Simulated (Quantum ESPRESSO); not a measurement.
**Magnetic state of NiPS3 from several starts**

A self-consistent run ends on one state, which hangs on the start. Several orders of NiPS3 are started in Quantum ESPRESSO and their energies compared.

Calculated with Quantum ESPRESSO 7.5; PBE with U = 6 eV on Ni d (ortho-atomic projectors); plane waves with GBRV 1.5 PBE potentials, no spin-orbit coupling.

Experimental background.

For NiPS3, monoclinic layered honeycomb (bulk crystal), “Spin wave Hamiltonian and anomalous scattering in NiPS3” (2023, arxiv:2302.07242) quotes earlier work: moment (static ordered moment per Ni) 1.05 μB [Literature value quoted in discussion; moment reduced by quantum fluctuations].

## 1. The structure

The structure is monoclinic, space group C2/m (No. 12). The conventional cell has a = 5.820 Å, b = 10.084 Å, c = 6.896 Å, α = 90.00°, β = 106.22°, γ = 90.00°. Nearest to Ni lie 6 S at 2.43 to 2.44 Å. Nearest to P lie 3 S at 2.06 Å and 1 P at 2.18 Å. S has 1 P at 2.06 Å and 2 Ni at 2.43 to 2.44 Å nearest. Nearest to S lie 1 P at 2.06 Å and 2 Ni at 2.44 Å. Farther neighbours and most contacts between anions are not listed.

The cell comes from Materials Project 2023-11-01, a database of computed structures, and need not be the stable phase.

## 2. Run 1, typed as ferro ++

The signs are those of the starting moments on the seeded atoms, the atoms that are given a moment.

pw.in

```
&CONTROL
  calculation = 'scf'
  prefix = 'pwscf'
  outdir = './tmp'
  pseudo_dir = './pseudo'
  disk_io = 'nowf'
/
&SYSTEM
  ibrav = 0
  celldm(1) = 8
  nat = 10
  ntyp = 3
  ecutwfc = 40
  ecutrho = 280
  nbnd = 57
  occupations = 'smearing'
  smearing = 'fd'
  degauss = 0.00367493
  nspin = 2
  starting_magnetization(1) = 0.1111
  starting_magnetization(2) = 0
  starting_magnetization(3) = 0
/
&ELECTRONS
  conv_thr = 2d-08
  electron_maxstep = 150
  mixing_beta = 0.3
/
ATOMIC_SPECIES
Ni     58.6934 ni_pbe_v1.4.uspp.F.UPF
P      30.9738 p_pbe_v1.5.uspp.F.UPF
S      32.0600 s_pbe_v1.4.uspp.F.UPF
CELL_PARAMETERS alat
   0.6873347292854   -1.1910048505765    0.0000000000000
   0.6873347292854    1.1910048505765    0.0000000000000
  -0.4550299881378    0.0000000000000    1.5640861566726
ATOMIC_POSITIONS crystal
Ni      0.3331320000    0.6668680000    0.0000000000
Ni      0.6668680000    0.3331320000    0.0000000000
P       0.0552140000    0.0552140000    0.1648810000
P       0.9447860000    0.9447860000    0.8351190000
S       0.0762910000    0.4220480000    0.2292310000
S       0.5779520000    0.9237090000    0.7707690000
S       0.2695210000    0.2695210000    0.7706540000
S       0.7304790000    0.7304790000    0.2293460000
S       0.4220480000    0.0762910000    0.2292310000
S       0.9237090000    0.5779520000    0.7707690000
K_POINTS automatic
6 6 6 0 0 0
HUBBARD {ortho-atomic}
U Ni-3d 6.0000
```

Started as:

```console
$ OMP_NUM_THREADS=1 mpirun -n 4 pw.x -nk 4 -in pw.in > pw.out
```

What it wrote:

```text
Program PWSCF v.7.5 starts

     Message from routine setup:
     using ibrav=0 with symmetry is DISCOURAGED, use correct ibrav instead

     K-points division:     npool     =       4
     Subspace diagonalization in iterative solution of the eigenvalue problem:

     G-vector sticks info
     --------------------
     sticks:   dense  smooth     PW     G-vecs:    dense   smooth      PW
     Sum        2347    1345    421               103791    44835    7719

     Using Slab Decomposition

     bravais-lattice index     =            0
     lattice parameter (alat)  =       8.0000  a.u.
     unit-cell volume          =    1311.1200 (a.u.)^3
     number of atoms/cell      =           10
     number of atomic types    =            3
     number of electrons       =        82.00
     number of Kohn-Sham states=           57
     kinetic-energy cutoff     =      40.0000  Ry
     charge density cutoff     =     280.0000  Ry
     scf convergence threshold =      2.0E-08
     mixing beta               =       0.3000
     number of iterations used =            8  plain     mixing
     Exchange-correlation=  SLA  PW   PBX  PBC
                           (   1   4   3   4   0   0   0)
     Hubbard projectors: ortho-atomic
     Hubbard parameters of DFT+U (Dudarev formulation) in eV:
     U(Ni-3d) =  6.0000

     Internal variables: lda_plus_u =T, lda_plus_u_kind = 0

     Internal variables: orbital_resolved =F, hub_pot_fix =F, apply_U = F

     celldm(1)=   8.000000  celldm(2)=   0.000000  celldm(3)=   0.000000
     celldm(4)=   0.000000  celldm(5)=   0.000000  celldm(6)=   0.000000

     crystal axes: (cart. coord. in units of alat)
               a(1) = (   0.687335  -1.191005   0.000000 )
               a(2) = (   0.687335   1.191005   0.000000 )
               a(3) = (  -0.455030   0.000000   1.564086 )

     reciprocal axes: (cart. coord. in units 2 pi/alat)
               b(1) = (  0.727448 -0.419814  0.211632 )
               b(2) = (  0.727448  0.419814  0.211632 )
               b(3) = ( -0.000000  0.000000  0.639351 )

     PseudoPot. # 1 for Ni read from file:
     ni_pbe_v1.4.uspp.F.UPF
     Pseudo is Ultrasoft + core correction, Zval = 18.0
     Generated by new atomic code, or converted to UPF format
     Using radial grid of  865 points,  6 beta functions with:
                l(1) =   0
                l(2) =   0
                l(3) =   1
                l(4) =   1
                l(5) =   2
                l(6) =   2
     Q(r) pseudized with 10 coefficients,  rinner =    0.980   0.980   0.980
                                                       0.980   0.980

     PseudoPot. # 2 for P  read from file:
     p_pbe_v1.5.uspp.F.UPF
     Pseudo is Ultrasoft + core correction, Zval =  5.0
     Generated by new atomic code, or converted to UPF format
     Using radial grid of  903 points,  6 beta functions with:
                l(1) =   0
                l(2) =   0
                l(3) =   1
                l(4) =   1
                l(5) =   2
                l(6) =   2
     Q(r) pseudized with  8 coefficients,  rinner =    1.300   1.300   1.300
                                                       1.300   1.300

     PseudoPot. # 3 for S  read from file:
     s_pbe_v1.4.uspp.F.UPF
     Pseudo is Ultrasoft + core correction, Zval =  6.0
     Generated by new atomic code, or converted to UPF format
     Using radial grid of  907 points,  6 beta functions with:
                l(1) =   0
                l(2) =   0
                l(3) =   1
                l(4) =   1
                l(5) =   2
                l(6) =   2
     Q(r) pseudized with  8 coefficients,  rinner =    1.300   1.300   1.300
                                                       1.300   1.300

     atomic species   valence    mass     pseudopotential
     Ni               18.00    58.69340     Ni( 1.00)
     P                 5.00    30.97380     P ( 1.00)
     S                 6.00    32.06000     S ( 1.00)

     Starting magnetic structure
     atomic species   magnetization
     Ni              0.111
     P               0.000
     S               0.000

      4 Sym. Ops., with inversion, found

   Cartesian axes

     site n.     atom                  positions (alat units)
         1        Ni     tau(   1) = (   0.6873347   0.3974812   0.0000000  )
         2        Ni     tau(   2) = (   0.6873347  -0.3974812   0.0000000  )
         3        P      tau(   3) = (   0.0008752   0.0000000   0.2578881  )
         4        P      tau(   4) = (   0.9187643  -0.0000000   1.3061981  )
         5        S      tau(   5) = (   0.2382187   0.4117983   0.3585370  )
         6        S      tau(   6) = (   0.6814207   0.4117983   1.2055491  )
         7        S      tau(   7) = (   0.0198316  -0.0000000   1.2053693  )
         8        S      tau(   8) = (   0.8998079  -0.0000000   0.3587169  )
         9        S      tau(   9) = (   0.2382187  -0.4117983   0.3585370  )
        10        S      tau(  10) = (   0.6814207  -0.4117983   1.2055491  )

     number of k points=    68  Fermi-Dirac smearing, width (Ry)=  0.0037
                       cart. coord. in units 2pi/alat
        k(    1) = (   0.0000000   0.0000000   0.0000000), wk =   0.0046296
        k(    2) = (   0.0000000   0.0000000   0.1065585), wk =   0.0092593
        k(    3) = (   0.0000000   0.0000000   0.2131170), wk =   0.0092593
        k(    4) = (   0.0000000   0.0000000  -0.3196755), wk =   0.0046296
        k(    5) = (   0.1212413   0.0699689   0.0352720), wk =   0.0185185
        [... 63 further k-points ...]

     Dense  grid:   103791 G-vectors     FFT dimensions: (  60,  60,  72)

     Smooth grid:    44835 G-vectors     FFT dimensions: (  45,  45,  54)

     Check: negative core charge=   -0.000004
     Generating pointlists ...
     new r_m :   0.2371 (alat units)  1.8970 (a.u.) for type    1
     new r_m :   0.2004 (alat units)  1.6033 (a.u.) for type    2
     new r_m :   0.2004 (alat units)  1.6033 (a.u.) for type    3

     Initial potential from superposition of free atoms

     starting charge      77.9995, renormalised to      82.0000

     STARTING HUBBARD OCCUPATIONS:

     =================== HUBBARD OCCUPATIONS ===================
     ------------------------ ATOM    1 ------------------------
     Tr[ns(  1)] (up, down, total) =   5.00000  3.00000  8.00000
     Atomic magnetic moment for atom   1 =   2.00000
     [... lines left out ...]
     ------------------------ ATOM    2 ------------------------
     Tr[ns(  2)] (up, down, total) =   5.00000  3.00000  8.00000
     Atomic magnetic moment for atom   2 =   2.00000
     [... lines left out ...]
     Number of occupied Hubbard levels =   16.0000

     Atomic wfc used for Hubbard projectors are orthogonalized

     Starting wfcs are   58 randomized atomic wfcs

     Self-consistent Calculation

     iteration #  1     ecut=    40.00 Ry     beta= 0.30
     Davidson diagonalization with overlap
     ethr =  1.00E-02,  avg # of iterations =  5.7

     =================== HUBBARD OCCUPATIONS ===================
     ------------------------ ATOM    1 ------------------------
     Tr[ns(  1)] (up, down, total) =   4.40376  0.89528  5.29904
     Atomic magnetic moment for atom   1 =   3.50849
     [... lines left out ...]
     ------------------------ ATOM    2 ------------------------
     Tr[ns(  2)] (up, down, total) =   4.40376  0.89528  5.29904
     Atomic magnetic moment for atom   2 =   3.50849
     [... lines left out ...]
     Number of occupied Hubbard levels =   10.5981

     total energy              =    -852.98400431 Ry
     estimated scf accuracy    <      26.27380293 Ry

     total magnetization       =     7.11 Bohr mag/cell
     absolute magnetization    =     7.57 Bohr mag/cell

     iteration #  2     ecut=    40.00 Ry     beta= 0.30
     Davidson diagonalization with overlap
     ethr =  1.00E-02,  avg # of iterations =  3.0

     total energy              =    -860.32619372 Ry
     estimated scf accuracy    <      26.23072758 Ry

     total magnetization       =     0.35 Bohr mag/cell
     absolute magnetization    =     0.39 Bohr mag/cell

     iteration #  3     ecut=    40.00 Ry     beta= 0.30
     Davidson diagonalization with overlap
     ethr =  1.00E-02,  avg # of iterations =  2.0

     total energy              =    -861.28784528 Ry
     estimated scf accuracy    <       3.47487750 Ry

     total magnetization       =     3.07 Bohr mag/cell
     absolute magnetization    =     3.13 Bohr mag/cell

     [... further iterations left out ...]

     iteration # 17     ecut=    40.00 Ry     beta= 0.30
     Davidson diagonalization with overlap
     ethr =  3.14E-10,  avg # of iterations =  2.1

     total energy              =    -862.07897238 Ry
     estimated scf accuracy    <       0.00000025 Ry

     total magnetization       =     4.00 Bohr mag/cell
     absolute magnetization    =     4.15 Bohr mag/cell

     iteration # 18     ecut=    40.00 Ry     beta= 0.30
     Davidson diagonalization with overlap
     ethr =  3.09E-10,  avg # of iterations =  2.0

     total energy              =    -862.07897286 Ry
     estimated scf accuracy    <       0.00000007 Ry

     total magnetization       =     4.00 Bohr mag/cell
     absolute magnetization    =     4.15 Bohr mag/cell

     iteration # 19     ecut=    40.00 Ry     beta= 0.30
     Davidson diagonalization with overlap
     ethr =  8.10E-11,  avg # of iterations =  2.3

     total energy              =    -862.07897306 Ry
     estimated scf accuracy    <       0.00000005 Ry

     total magnetization       =     4.00 Bohr mag/cell
     absolute magnetization    =     4.15 Bohr mag/cell

     iteration # 20     ecut=    40.00 Ry     beta= 0.30
     Davidson diagonalization with overlap
     ethr =  5.71E-11,  avg # of iterations =  1.2

     Magnetic moment per site  (integrated on atomic sphere of radius R)
     atom   1 (R=0.237)  charge= 16.3420  magn=  1.5360
     atom   2 (R=0.237)  charge= 16.3420  magn=  1.5360
     atom   3 (R=0.200)  charge=  2.0840  magn=  0.0159
     atom   4 (R=0.200)  charge=  2.0840  magn=  0.0159
     atom   5 (R=0.200)  charge=  3.0798  magn=  0.0766
     atom   6 (R=0.200)  charge=  3.0798  magn=  0.0766
     atom   7 (R=0.200)  charge=  3.0799  magn=  0.0769
     atom   8 (R=0.200)  charge=  3.0799  magn=  0.0769
     atom   9 (R=0.200)  charge=  3.0798  magn=  0.0766
     atom  10 (R=0.200)  charge=  3.0798  magn=  0.0766

     End of self-consistent calculation

     =================== HUBBARD OCCUPATIONS ===================
     ------------------------ ATOM    1 ------------------------
     Tr[ns(  1)] (up, down, total) =   4.95305  3.42893  8.38198
     Atomic magnetic moment for atom   1 =   1.52412
     [... lines left out ...]
     ------------------------ ATOM    2 ------------------------
     Tr[ns(  2)] (up, down, total) =   4.95305  3.42893  8.38198
     Atomic magnetic moment for atom   2 =   1.52412
     [... lines left out ...]
     Number of occupied Hubbard levels =   16.7640

     Number of k-points >= 100: set verbosity='high' to print the bands.

     the Fermi energy is     7.1115 ev

!    total energy              =    -862.07897321 Ry
     estimated scf accuracy    <          4.6E-09 Ry
     smearing contrib. (-TS)   =      -0.00000005 Ry
     internal energy E=F+TS    =    -862.07897316 Ry

     The total energy is F=E-TS. E is the sum of the following terms:
     one-electron contribution =    -814.60648150 Ry
     hartree contribution      =     438.14405802 Ry
     xc contribution           =    -133.87950730 Ry
     ewald contribution        =    -351.94062086 Ry
     Hubbard energy            =       0.20357848 Ry

     total magnetization       =     4.00 Bohr mag/cell
     absolute magnetization    =     4.15 Bohr mag/cell

     convergence has been achieved in  20 iterations

=------------------------------------------------------------------------------=
   JOB DONE.
=------------------------------------------------------------------------------=
```

Elapsed: 9 min, on 4 MPI ranks of Arm Neoverse V1, shared host; peak memory 1.6 GiB; 36 min of CPU time.

Spin moment in the atom's sphere by atom:

| atom | spin moment in the atom's sphere (μB) |
| --- | --- |
| Ni1 | 1.54 |
| Ni2 | 1.54 |
| P3 | 0.02 |
| P4 | 0.02 |
| S5 | 0.08 |
| S6 | 0.08 |
| S7 | 0.08 |
| S8 | 0.08 |
| S9 | 0.08 |
| S10 | 0.08 |

Read from the output:

| Quantity | Value |
| --- | --- |
| smearing term TS | 6.83e-7 eV |
| magnetization | 4 μB |
| absolute magnetization | 4.151 μB |
| final state | ferromagnetic |

Spin density in the ac plane of the conventional cell at fractional y = 0.000, with atoms of P and S within 0.2 Å of it.

Values in units of 1e-2 e/Å³, 18 rows by 16 columns, each cell a mean:
```
 0.4  0.2  0.2  0.4  0.7  0.6  0.1 -0.2 -0.2 -0.2 -0.1  0.0  0.0  0.1  0.2  0.4
 0.3  0.2  0.6  1.6  2.8  2.6  1.2  0.2 -0.1 -0.1  0.0  0.1  0.2  0.3  0.3  0.3
 0.1 -0.1  0.8  3.0  4.6  4.3  2.8  0.9  0.1  0.0  0.1  0.3  0.5  0.5  0.3  0.3
 0.1 -0.1  0.5  1.5  2.6  2.5  2.5  0.9  0.2  0.2  0.3  0.5  0.7  0.8  0.6  0.4
 0.8  0.6  1.1  1.3  1.8  0.8  0.9  0.4  0.2  0.3  0.4  0.6  0.9  1.4  1.8  1.6
 0.9  1.1  1.8  1.5 -0.1 -0.3  0.0  0.1  0.1  0.3  0.4  0.5  0.8  1.2  1.5  1.2
 0.6  0.8  1.0  0.7  0.0 -0.2 -0.1  0.0  0.1  0.2  0.2  0.3  0.5  0.6  0.6  0.6
 0.3  0.4  0.4  0.2  0.0  0.0  0.0  0.0  0.1  0.1  0.1  0.2  0.2  0.2  0.3  0.3
 0.2  0.2  0.2  0.1  0.0  0.0  0.0  0.0  0.0  0.1  0.1  0.1  0.1  0.1  0.1  0.2
 0.2  0.2  0.2  0.1  0.1  0.1  0.1  0.1  0.0  0.0  0.0  0.0  0.1  0.2  0.2  0.2
 0.4  0.4  0.4  0.3  0.3  0.2  0.2  0.1  0.0  0.0 -0.1 -0.1  0.2  0.5  0.6  0.5
 0.7  0.9  0.9  0.7  0.5  0.4  0.3  0.2  0.1  0.0 -0.2 -0.3  0.5  1.4  1.2  0.8
 1.3  1.8  1.6  1.1  0.7  0.5  0.3  0.2  0.2  0.3  0.1 -0.1  1.0  1.8  1.3  0.9
 1.0  1.4  1.3  1.0  0.7  0.5  0.3  0.2  0.4  1.2  1.7  2.6  1.9  0.9  0.4  0.3
 0.2  0.2  0.5  0.6  0.5  0.3  0.2  0.1  0.5  2.0  3.4  3.0  2.9  1.4  0.0 -0.3
 0.3  0.3  0.4  0.4  0.2  0.1  0.0  0.0  0.3  1.4  3.4  4.7  3.6  1.4  0.3  0.1
 0.4  0.4  0.3  0.1  0.0 -0.1 -0.1 -0.2 -0.1  0.3  1.1  1.7  1.3  0.6  0.3  0.3
 0.4  0.2  0.1  0.1  0.1  0.0 -0.1 -0.2 -0.3 -0.1  0.1  0.3  0.3  0.1  0.1  0.3
```
Columns run along a (5.8 Å), rows up along c (6.9 Å), edges of the conventional cell, whose origin can differ from the input's. Atoms in or near the plane, at fractional coordinates: P at (0.06, 0.16), P at (0.94, 0.84), S at (0.27, 0.77), S at (0.73, 0.23).

Valence density in the ac plane of the conventional cell at fractional y = 0.000, with atoms of P and S within 0.2 Å of it. It is the smooth field of the valence electrons, not physical close to the nuclei.

Ten even steps from '_' (0.0 e/Å³) to '@' (1.2 e/Å³), each cell a mean:
```
**==::....::....__________..==**
==++----++++==::________..--====
--****####%%##--..______::====@@
++##@@####**##::______..--==--==
++**%%**####++..______..::==--==
::--**%%%%**--__________..::::::
__..--====::____________________
____......______________________
________________________________
________________________________
______________________..::::..__
......______________::++##++--..
------::..________::**%%##%%++--
==--==--..______..==####**%%##**
++##----..______..++##****%%##**
====--::..______..==##%%**++++==
**++--..________..::----::::--++
##++::..________............--**
```
Columns run along a (5.8 Å), rows up along c (6.9 Å), edges of the conventional cell, whose origin can differ from the input's. Atoms in or near the plane, at fractional coordinates: P at (0.06, 0.16), P at (0.94, 0.84), S at (0.27, 0.77), S at (0.73, 0.23).

[end of part 1 of 2]

[Logs and program files are shortened in this print: banners, set-up blocks, solver, clock and traceback lines can be left out without a mark of their own.]

[Logs are printed without paths, hosts, clocks, repeated set-up lines and the standing remarks that a program may print on its own settings, such as how far it seeks lower states.]

[Hosts, paths, dates, database ids (printed as entryN), source tags and the programs' standing remarks are cut or masked in the printed files.]

[Where a cell is said to come from a database of computed structures, the database is the Materials Project.]
